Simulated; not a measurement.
# The valence band of LiPF6 as photoemission sees it

Wanted: projected DOS of LiPF6, weighted into photoemission and X-ray emission spectra, at several levels of theory.

Main program and level: unnamed code; DFT, PBEsol, plane-wave PAW, default files, scalar-relativistic, in the first sound run; inputs show where later runs differ.

Most raw output is cut from this account.

## (1) Starting point

The structure is trigonal, space group R-3 (No. 148). The conventional cell has a = 4.803 Å, b = 4.803 Å, c = 12.461 Å, α = 90.00°, β = 90.00°, γ = 120.00°. Nearest to P lie 6 F at 1.62 Å. Nearest to F lie 1 P at 1.62 Å and 1 Li at 1.99 Å. Nearest to Li lie 6 F at 1.99 Å. Farther neighbours and most contacts between anions are not listed.

## (2) Self-consistent run, DOS and bands

The base run gives the projected DOS, from which the spectra are built. The DOS is taken on a denser mesh than the density.

File input.yaml:

```yaml
crystal:
  lattice:
    - [2.4012630203, 1.3863698512, 4.1537747338]
    - [-2.4012630203, 1.3863698512, 4.1537747338]
    - [0.0, -2.7727397023, 4.1537747338]
  atoms:
    - { symbol: P, position: [0.0, 0.0, 0.0] }
    - { symbol: F, position: [0.32608429, 0.1169386, 0.7813682] }
    - { symbol: F, position: [0.7813682, 0.32608429, 0.1169386] }
    - { symbol: F, position: [0.1169386, 0.7813682, 0.32608429] }
    - { symbol: F, position: [0.2186318, 0.67391571, 0.8830614] }
    - { symbol: F, position: [0.8830614, 0.2186318, 0.67391571] }
    - { symbol: F, position: [0.67391571, 0.8830614, 0.2186318] }
    - { symbol: Li, position: [0.5, 0.5, 0.5] }
kpoints:
  mp_grid: { grid: [6, 6, 6] }
  band_path:
    path:
      - [[0.0, 0.0, 0.0], [-0.5, -0.5, -0.5], [-0.240931, -0.759069, -0.5]]
      - [[0.240931, -0.5, -0.240931], [0.0, -0.5, 0.0], [0.0, 0.0, 0.0], [0.370466, -0.370466, 0.0]]
      - [[0.0, -0.629534, -0.370466], [0.0, -0.5, -0.5], [0.0, 0.0, 0.0]]
    npoints: 12
scf:
  occupations: { method: fermi_dirac, width: 0.02 }
  n_extra_bands: 20
hamiltonian:
  xc: pbesol
  pseudopotentials: { kind: paw }
output:
  forces: true
  stress: true
  dos:
    projected: true
    de: 0.05
    e_range: [-28, 12]
    nscf_kmesh: { grid: [10, 10, 10] }
  fatbands: true
  write_density: true
  write_potential: true
  elf: true
  volumetric_format: npy
```

The run is started by

```bash
dft run input.yaml --threads 2 --pin off --max-ram 4096MiB --backend cpu --events-out ev --progress --plain --runs-dir out
```

Elapsed: 25 s, on 2 threads of Arm Neoverse V1, shared host; peak memory 0.57 GiB; 50 s of CPU time.

This step gave:

* free energy: -5751.1917 eV
* Fermi energy: 4.679 eV
* symmetry operations: 6
* pressure: 3.089 GPa
* gap on the k-mesh: 8.263 eV
* zero of energy: valence-band maximum
* share of occupied states in no projected shell: 0.0087 of the occupied states in the window
* gap on the path: 8.263 eV
* least direct gap on the path: 8.267 eV
* valence top on path: 5.00e-4 eV

The electronic bands at the labelled points (eV, zero at the valence-band maximum; v1 is the highest filled band, c1 the lowest empty one):

```tsv
point	v4	v3	v2	v1
Γ	-0.64	-0.34	0.00	0.00
halfway	-0.67	-0.33	-0.04	-0.04
T	-0.68	-0.34	-0.10	-0.10
halfway	-0.79	-0.23	-0.11	-0.10
H2	-0.98	-0.15	-0.10	-0.07
jump to H0	-0.98	-0.15	-0.10	-0.07
halfway	-0.78	-0.12	-0.09	-0.06
L	-0.69	-0.16	-0.10	-0.03
halfway	-0.68	-0.22	-0.03	-0.01
Γ	-0.64	-0.34	0.00	0.00
halfway	-0.75	-0.17	-0.04	-0.01
S0	-0.74	-0.14	-0.11	-0.05
jump to S2	-0.74	-0.14	-0.11	-0.05
halfway	-0.73	-0.18	-0.15	-0.02
F	-0.72	-0.20	-0.17	-0.01
halfway	-0.74	-0.22	-0.06	-0.01
Γ	-0.64	-0.34	0.00	0.00
```

Of the projections kept (P s, P p, F s, F p, not projected), the largest for each band there; the rest of the weight can lie on other orbitals:

```tsv
point	v4	v3	v2	v1
Γ	F p 0.99	F p 0.99	F p 1.00	F p 1.00
T	F p 1.00	F p 0.99	F p 1.00	F p 1.00
H2	F p 0.99	F p 1.00	F p 1.00	F p 1.00
H0	F p 0.99	F p 1.00	F p 1.00	F p 1.00
L	F p 0.99	F p 1.00	F p 1.00	F p 1.00
Γ	F p 0.99	F p 0.99	F p 1.00	F p 1.00
```

The DOS has structure finer than the step of the table below, so its rows give means over 1 eV, whole bins alone (the curve runs from -23.8 to 16.1 eV). Peaks (eV: height): total -21.4: 28.5, -20.5: 29.6, -0.8: 20.0, -0.1: 29.5; F 2p -5.4: 11.6, -2.9: 12.4, -0.8: 19.8, -0.1: 29.4; F 2s -23.5: 8.84, -21.4: 23.1, -20.5: 29.0; P 3p -21.4: 4.65, -5.4: 1.98, 13.1: 2.11, 13.6: 1.72; Li 2p* 13.0: 2.60, 14.3: 2.62, 14.7: 3.46, 15.6: 2.54.

* holds the states left over by the projection beside any projected weight of its own. The DOS by E, zero at the valence-band maximum; means over each step; values in states/eV/cell:

```tsv
E (eV)	total	F 2p	F 2s	P 3p	Li 2p*	P 3s	Li 2s
-23	1.30	0.0835	0.920	6.0e-4	0	0.261	0.0288
-22	0.393	0.00587	0.309	0.0649	0	1.2e-4	0.0112
-21	6.94	0.0955	5.87	0.901	0	0.00104	0.0441
-20	2.67	0.0164	2.62	6.6e-4	0	1.2e-4	0.0133
-19	0	0	0	0	0	0	0
-18	0	0	0	0	0	0	0
-17	0	0	0	0	0	0	0
-16	0	0	0	0	0	0	0
-15	0	0	0	0	0	0	0
-14	0	0	0	0	0	0	0
-13	0	0	0	0	0	0	0
-12	0	0	0	0	0	0	0
-11	0	0	0	0	0	0	0
-10	0	0	0	0	0	0	0
-9	0.181	0.109	0.0276	1.5e-5	0.00130	0.0362	0.00714
-8	1.82	1.10	0.355	2.4e-4	0.0240	0.324	0.0189
-7	0	0	0	0	0	0	0
-6	2.02	1.55	0.141	0.270	0.0248	8.9e-5	0.0350
-5	3.98	3.06	0.315	0.524	0.0611	3.9e-4	0.0192
-4	1.81	1.75	0.00507	0.00462	0.0403	4.2e-4	0.00785
-3	8.12	7.85	0.0416	0.0163	0.196	0.00169	0.0190
-2	2.13	2.06	0.0149	0.0160	0.0138	4.5e-4	0.0240
-1	9.94	9.85	0.0143	0.0139	0.0485	0.00117	0.0123
0	6.00	5.99	0.00204	6.6e-4	0.0102	4.5e-4	0.00108
1	0	0	0	0	0	0	0
2	0	0	0	0	0	0	0
3	0	0	0	0	0	0	0
4	0	0	0	0	0	0	0
5	0	0	0	0	0	0	0
6	0	0	0	0	0	0	0
7	0	0	0	0	0	0	0
8	0.0291	0.00418	0.00575	4.2e-5	4.7e-4	0.00825	0.0104
9	0.875	0.207	0.101	0.00460	0.0392	0.384	0.140
10	1.10	0.326	0.0742	0.00590	0.0604	0.597	0.0320
11	0	0	0	0	0	0	0
12	1.55	0.175	0.134	0.355	0.262	0.106	0.521
13	2.95	0.326	0.202	1.21	1.04	0.0161	0.161
14	3.32	0.401	0.167	1.16	1.44	0.0123	0.142
15	2.79	0.226	0.0608	0.438	1.83	0.00627	0.227
```

Simulated valence spectra by photon energy, shown to 13 eV, since a deeper line would dwarf them at some energies; the 100 % can be that line's tail at the edge; this run's widths, added to any smearing of the DOS itself: Gaussian 0.3 eV, Lorentzian 0.2 eV plus 0.03 an eV of depth. Intensity against binding energy, zero at the valence-band maximum; values in % of the maximum within 13 eV:

```tsv
binding energy (eV)	60 eV	250 eV	1486.7 eV	8047.8 eV
-1.0	2.84	2.91	2.60	1.07
-0.5	8.09	8.16	6.65	2.04
0.0	85.1	85.1	65.3	15.5
0.5	45.1	45.2	35.1	8.86
1.0	98.8	99.0	77.0	19.5
1.5	66.3	66.9	54.0	15.9
2.0	20.3	20.6	17.5	6.10
2.5	36.7	37.2	31.1	10.5
3.0	62.7	63.4	52.3	16.7
3.5	58.9	59.5	48.7	15.2
4.0	12.7	13.1	12.4	5.60
4.5	6.69	7.56	9.94	7.11
5.0	19.7	23.8	37.3	30.2
5.5	49.8	60.4	95.2	76.9
6.0	11.6	14.1	22.2	18.2
6.5	3.42	4.24	7.45	6.94
7.0	2.16	2.85	6.15	6.80
7.5	2.55	3.73	10.2	13.1
8.0	8.75	13.8	43.8	59.8
8.5	11.2	17.6	56.1	77.3
9.0	2.61	4.06	12.5	16.9
9.5	1.07	1.67	5.03	6.53
10.0	0.665	1.07	3.25	4.10
10.5	0.489	0.827	2.59	3.23
11.0	0.393	0.707	2.33	2.88
11.5	0.333	0.645	2.25	2.77
12.0	0.293	0.616	2.27	2.81
12.5	0.267	0.610	2.37	2.94
```

Maxima picked by a test of local sharpness, so broad peaks and shoulders can be missing; peaks within 0.45 eV of a curve's cut are left out. Valence peaks, by row:

```tsv
photon energy (eV)	binding energy (eV)	height (% of the maximum within 13 eV)	main shell	its share (%)
60	21.31	15.17	F 2s	88.93
60	20.56	12.7	F 2s	95.04
60	8.315	14.33	F 2p	85.65
60	5.415	52.06	F 2p	94.18
60	3.365	63.8	F 2p	99.69
60	2.865	64.71	F 2p	99.68
60	1.015	98.98	F 2p	99.9
60	0.1149	100	F 2p	99.96
250	21.31	82.2	F 2s	95.33
250	20.56	71.27	F 2s	98.33
250	8.315	22.71	F 2p	53.94
250	5.415	63.24	F 2p	77.4
250	3.365	64.44	F 2p	98.54
250	2.865	65.46	F 2p	98.38
250	1.015	99.21	F 2p	99.51
250	0.1149	100	F 2p	99.8
1487	21.31	422.1	F 2s	98.16
1487	20.51	372.9	F 2s	99.42
1487	8.265	72.72	F 2s	59.13
1487	5.415	100	F 2s	53.94
1487	3.365	52.73	F 2p	91.36
1487	2.865	54.19	F 2p	90.16
1487	1.015	77.25	F 2p	96.95
1487	0.1149	76.74	F 2p	98.67
8048	21.31	533.9	F 2s	99.22
8048	20.51	475.6	F 2s	99.7
8048	8.315	100	F 2s	54.78
8048	5.415	81.05	F 2s	85.11
8048	2.865	17.58	F 2p	61.7
8048	1.065	19.67	F 2p	84.01
8048	0.1149	18.13	F 2p	92.69
```

The intensity has structure finer than the step of the table below, so its rows give means over 1 eV, whole bins alone (the curve runs from -23.8 to 1.41 eV). Peaks (eV: height): P K-beta -21.4: 82.2, -5.4: 99.2; P K-beta, E along x -21.4: 82.3, -5.5: 97.1; P K-beta, E along y -21.4: 82.3, -5.5: 97.1; P K-beta, E along z -21.4: 82.1, -5.4: 104; P L2,3 -23.5: 61.5, -8.3: 99.8.

Shapes are the site's partial DOS without matrix elements, which overweights lines from ligand s bands. Intensity against emission energy less the core level's binding energy, zero at the valence-band maximum; means over each step; 7 of 9 lines; values in % of the unpolarised maximum:

```tsv
emission energy less the core level's binding energy (eV)	P K-beta	P K-beta, E along x	P K-beta, E along y	P K-beta, E along z	P L2,3	F K	F K, E along x
-23	10.7	10.7	10.7	10.6	31.3	0.479	0.483
-22	43.7	43.7	43.7	43.6	4.52	0.349	0.354
-21	58.9	59.0	59.0	58.8	1.64	0.482	0.491
-20	14.7	14.8	14.8	14.7	0.804	0.196	0.199
-19	5.21	5.22	5.22	5.20	0.484	0.0905	0.0913
-18	2.65	2.65	2.65	2.64	0.336	0.0774	0.0777
-17	1.63	1.63	1.63	1.63	0.257	0.0795	0.0796
-16	1.14	1.14	1.14	1.14	0.214	0.0880	0.0880
-15	0.878	0.879	0.879	0.876	0.196	0.102	0.102
-14	0.736	0.737	0.737	0.734	0.197	0.123	0.123
-13	0.671	0.673	0.673	0.669	0.226	0.154	0.154
-12	0.671	0.673	0.673	0.668	0.302	0.205	0.204
-11	0.743	0.745	0.745	0.739	0.508	0.298	0.297
-10	0.928	0.932	0.932	0.920	1.28	0.545	0.540
-9	1.35	1.36	1.36	1.34	15.7	2.88	2.83
-8	2.44	2.47	2.47	2.39	46.9	6.64	6.58
-7	6.53	6.68	6.68	6.23	2.23	1.99	1.97
-6	44.8	46.1	46.1	42.2	0.673	14.9	14.6
-5	56.0	54.5	54.5	59.0	0.379	21.3	21.6
-4	8.67	8.57	8.57	8.89	0.291	18.3	18.7
-3	4.49	4.44	4.44	4.61	0.424	53.3	52.8
-2	3.49	3.44	3.44	3.57	0.194	27.4	27.6
-1	2.85	2.70	2.70	3.16	0.295	72.7	73.4
0	0.954	0.923	0.923	1.02	0.148	48.1	47.7
```

Sums over each group's atoms; left-over states aren't shared out by site. Site centres, by row:

```tsv
group	element	shell	occupied states	centre of occupied part (eV)	centre up to the window's top (eV)
P1	P	3s	0.7626	-16.18	-0.573
P1	P	3p	1.813	-13.84	4.04
F2	F	2s	11.12	-20.08	-17.98
F2	F	2p	33.55	-2.533	-1.78
Li8	Li	2s	0.2768	-13.04	8.639
```

Window up to 16.1 eV. Shell moments, by row:

```tsv
element	shell	occupied states an atom	centre of occupied part (eV)	rms width of occupied part (eV)	centre up to the window's top (eV)	rms width up to the window's top (eV)
P	3s	0.7626	-16.18	7.617	-0.573	13.7
P	3p	1.813	-13.84	8.068	4.04	13.99
F	2s	1.854	-20.08	4.246	-17.98	8.999
F	2p	5.592	-2.533	2.669	-1.78	4.214
Li	2s	0.2768	-13.04	9.044	8.639	10.48
Li	2p*	0.4195	-3.543	1.831	13.2	4.632
```

ELF in the ac plane of the conventional cell at fractional y = 0.000, with atoms of P and F and Li within 0.2 Å of it. It is the smooth field of the valence electrons, not physical close to the nuclei.

Ten even steps from '_' (0.00) to '@' (0.93), each cell a mean:
```
__..::..______::**######**::
::::....______==%%%%**####--
______________::**%%%%%%++..
__________....__..==++==::__
______::++****==..__________
____--##%%##%%%%==__________
____--##%%##%%##--__________
______::++**++--........____
____________..--**####++::__
______..____..##%%%%%%%%--__
::__________..**%%%%%%**....
@@++__________..--==--..::%%
%%--..==****==..________..**
__..++%%%%%%%%==____________
__..**%%%%%%##--____________
____::++**++::..::..________
__________..--**####**::____
__________::##%%##%%%%**..__
__________..**%%%%%%##==____
______....__..==++==::______
__..++##**==..______________
..==####%%%%++..______......
::**%%####%%**..______..::::
__::++++**++::____..::::::__
```
Columns run along a (4.8 Å), rows up along c (12.5 Å), edges of the conventional cell, whose origin can differ from the input's. Atoms in or near the plane, at fractional coordinates: P at (0.00, 0.00), F at (0.62, 0.26), F at (0.75, 0.93), F at (0.25, 0.07), F at (0.38, 0.74), Li at (0.00, 0.50).

Electrostatic potential energy in the ac plane of the conventional cell at fractional y = 0.000, with atoms of P and F and Li within 0.2 Å of it. With pseudopotentials it is smooth inside the atoms' cores, unlike the true potential.

Ten even steps from '0' (-41 eV) to '9' (10 eV), each cell a mean:
```
00589999964420
56899999710155
99999999843589
99999999999999
99999889999999
99994116999999
99993016999999
99998778999999
99999999767999
99999998312799
78999999645887
24899999999863
35898999999974
88862379999998
99952269999999
99998899999999
99999997569999
99999982016999
99999995348999
99999999999999
99988999999999
88511599999988
24300499999863
00467999998610
```
Columns run along a (4.8 Å; values clipped at the 3rd and 97th percentile), rows up along c (12.5 Å), edges of the conventional cell, whose origin can differ from the input's. Atoms in or near the plane, at fractional coordinates: P at (0.00, 0.00), F at (0.62, 0.26), F at (0.75, 0.93), F at (0.25, 0.07), F at (0.38, 0.74), Li at (0.00, 0.50).

Valence density in the ac plane of the conventional cell at fractional y = 0.000, with atoms of P and F and Li within 0.2 Å of it. It is the smooth field of the valence electrons, not physical close to the nuclei.

Ten steps, logarithmic in the rise over the least value, from '_' (0.01 × 1e0 e/Å³) to '@' (9.83 × 1e0 e/Å³), each cell a mean:
```
::----::..____..--**##**++--
------::..____::++@@@@%%++==
..::::..______..==##%%**==::
________________..::--::..__
______..--====::..__________
____..==##@@%%++::__________
____..==##@@%%**::..________
______::==++==--::::..______
________......--++**++--..__
____......__..==##@@##++::__
--..________..--++##**--..::
%%**..________..::::::..--%%
##==..::----::..________::**
....--**%%##++::..__......__
__..--**%%%%++::..__....____
____..--====--::::::..______
________....--++##**==..____
__________..==%%@@@@**::____
__________..--**%%##==::____
____________..::--::..______
__..--====--..________....__
::--**@@@@**--..____..::::::
--++##@@@@##--..____..------
::==++++++--..__....::----::
```
Columns run along a (4.8 Å), rows up along c (12.5 Å), edges of the conventional cell, whose origin can differ from the input's. Atoms in or near the plane, at fractional coordinates: P at (0.00, 0.00), F at (0.62, 0.26), F at (0.75, 0.93), F at (0.25, 0.07), F at (0.38, 0.74), Li at (0.00, 0.50).

Recipe: projected DOS times atomic cross section and asymmetry factor (unpolarised light, 90° from the beam), occupied states only, Fermi edge at 300 K, a Lorentzian width of 0.2 eV growing by 0.03 eV per eV of binding energy, and a resolution of 0.3 eV. Curves are cut 10 eV under the photon energy, above any shell that the free atom's threshold puts out of reach, or at the lower edge of the window: 23.8 eV at 60 eV, 23.8 eV at 250 eV, 23.8 eV at 1486.7 eV and 23.8 eV at 8047.8 eV. A star in tables and legends marks shells that hold the states left over by the projection (0.9 % of the filled ones), a stand-in for orbitals that the files don't project on. Matrix elements of the solid and inelastic losses aren't modelled, nor non-dipole terms, which matter above 3 keV.

Share of each shell in the spectrum's area (%), by photon energy:

```tsv
shell	60 eV	250 eV	1486.7 eV	8047.8 eV
P 3s	0.3	0.8	2.6	4.9
P 3p	0.7	1.5	1.3	0.4
F 2s	9.9	38.4	78.7	91.1
F 2p	89.0	59.3	17.4	3.5
```

Cross sections used, in Mb an electron:

```tsv
shell	60 eV	250 eV	1486.7 eV	8047.8 eV
P 3s	0.18	0.023	7.5e-4	1.1e-5
P 3p	0.17	0.019	1.6e-4	4.8e-7
F 2s	0.35	0.074	0.0014	1.2e-5
F 2p	1.1	0.039	1.3e-4	2.1e-7
```

At this lattice the functional leaves a pressure of 3.1 GPa, which widens the bands against the functional's own equilibrium.

## (3) With r²SCAN

This step: DFT, r2SCAN, plane-wave PAW, default files, scalar-relativistic.

The run is repeated with r²SCAN on the same cell, to see how much the levels hang on the functional.

input.yaml: that of step 2 with these lines changed.

```diff
@@ -26,3 +26,3 @@
 hamiltonian:
-  xc: pbesol
+  xc: r2scan
   pseudopotentials: { kind: paw }
@@ -37,5 +37 @@
   fatbands: true
-  write_density: true
-  write_potential: true
-  elf: true
-  volumetric_format: npy
```

Elapsed: 44 s, on 2 threads; peak memory 0.77 GiB.

This step gave:

```
free energy                  : -5829.1120 eV
Fermi energy                 : 4.583 eV
pressure                     : 0.6233 GPa
gap on the k-mesh            : 9.327 eV
gap on the path              : 9.326 eV
least direct gap on the path : 9.330 eV
valence top on path          : 6.00e-4 eV
```

Electronic bands along the path, in eV, zero at the valence-band maximum; v1 is the highest filled band, c1 the lowest empty one:

```tsv
point	v4	v3	v2	v1
Γ	-0.62	-0.33	0.00	0.00
halfway	-0.66	-0.32	-0.04	-0.04
T	-0.67	-0.33	-0.10	-0.10
halfway	-0.78	-0.22	-0.11	-0.10
H2	-0.98	-0.15	-0.10	-0.07
jump to H0	-0.98	-0.15	-0.10	-0.07
halfway	-0.78	-0.11	-0.09	-0.06
L	-0.67	-0.15	-0.10	-0.03
halfway	-0.66	-0.21	-0.03	-0.01
Γ	-0.62	-0.33	0.00	0.00
halfway	-0.73	-0.17	-0.04	-0.01
S0	-0.74	-0.13	-0.11	-0.05
jump to S2	-0.74	-0.13	-0.11	-0.05
halfway	-0.72	-0.17	-0.15	-0.02
F	-0.72	-0.20	-0.16	0.00
halfway	-0.73	-0.21	-0.06	-0.01
Γ	-0.62	-0.33	0.00	0.00
```

Of the projections kept (P s, P p, F s, F p, not projected), the largest for each band there; the rest of the weight can lie on other orbitals:

```tsv
point	v4	v3	v2	v1
Γ	F p 0.99	F p 0.99	F p 1.00	F p 1.00
T	F p 1.00	F p 1.00	F p 1.00	F p 1.00
H2	F p 0.99	F p 1.00	F p 1.00	F p 1.00
H0	F p 0.99	F p 1.00	F p 1.00	F p 1.00
L	F p 0.99	F p 1.00	F p 1.00	F p 1.00
Γ	F p 0.99	F p 0.99	F p 1.00	F p 1.00
```

The DOS has structure finer than the step of the table below, so its rows give means over 2 eV, whole bins alone (the curve runs from -23.3 to 16.6 eV). Peaks (eV: height): total -22.6: 37.5, -21.8: 30.9, -0.8: 18.6, -0.1: 32.5; F 2p -5.4: 11.9, -2.9: 12.2, -0.8: 18.5, -0.1: 32.4; F 2s -22.6: 31.2, -21.8: 30.3; P 3p -22.6: 5.60, -5.4: 1.99, 14.9: 1.68; Li 2p* 14.1: 2.29, 15.5: 2.82, 15.9: 2.27.

* holds the states left over by the projection beside any projected weight of its own. Table of DOS by E, zero at the valence-band maximum; means over each step; values in states/eV/cell:

```tsv
E (eV)	total	F 2p	F 2s	P 3p	Li 2p*	P 3s	Li 2s
-22	5.00	0.0520	4.44	0.457	0	5.9e-4	0.0329
-20	0	0	0	0	0	0	0
-18	0	0	0	0	0	0	0
-16	0	0	0	0	0	0	0
-14	0	0	0	0	0	0	0
-12	0	0	0	0	0	0	0
-10	0	0	0	0	0	0	0
-8	1.000	0.623	0.173	1.1e-4	0.0124	0.180	0.0116
-6	3.00	2.33	0.207	0.391	0.0424	2.1e-4	0.0251
-4	2.74	2.66	0.00827	0.00694	0.0570	7.7e-4	0.00894
-2	5.99	5.86	0.0231	0.0128	0.0727	7.3e-4	0.0192
0	5.27	5.25	0.00239	0.00197	0.0150	3.0e-4	0.00161
2	0	0	0	0	0	0	0
4	0	0	0	0	0	0	0
6	0	0	0	0	0	0	0
8	0	0	0	0	0	0	0
10	0.876	0.216	0.0815	0.00567	0.0458	0.430	0.0978
12	0.149	0.0399	0.00918	0.00378	0.0106	0.0740	0.0120
14	2.59	0.262	0.171	0.880	0.863	0.0672	0.349
```

Side by side:

```tsv
quantity	this run	base run	difference
gap on the path (eV)	9.3265	8.2629	1.06
least direct gap on the path (eV)	9.3298	8.2666	1.06
gap on the k-mesh (eV)	9.3270	8.2634	1.06
```

One result that differs is the gap on the path, 9.33 eV against 8.26 eV.

At this level the gap is 9.33 eV on the path.

[end of part 1 of 2]

[Logs are printed without paths, hosts, clocks, repeated set-up lines and the standing remarks that a program may print on its own settings, such as how far it seeks lower states.]

[Hosts, paths, dates, database ids (printed as entryN), source tags and the programs' standing remarks are cut or masked in the printed files.]

[Maps of the electrostatic potential energy from the program leave out the sawtooth potential of an applied field or a dipole correction, so their vacuum need not be flat; work functions include it.]

[Peak lists hold at most the 14 tallest peaks of each spectrum; further lines can be left out.]
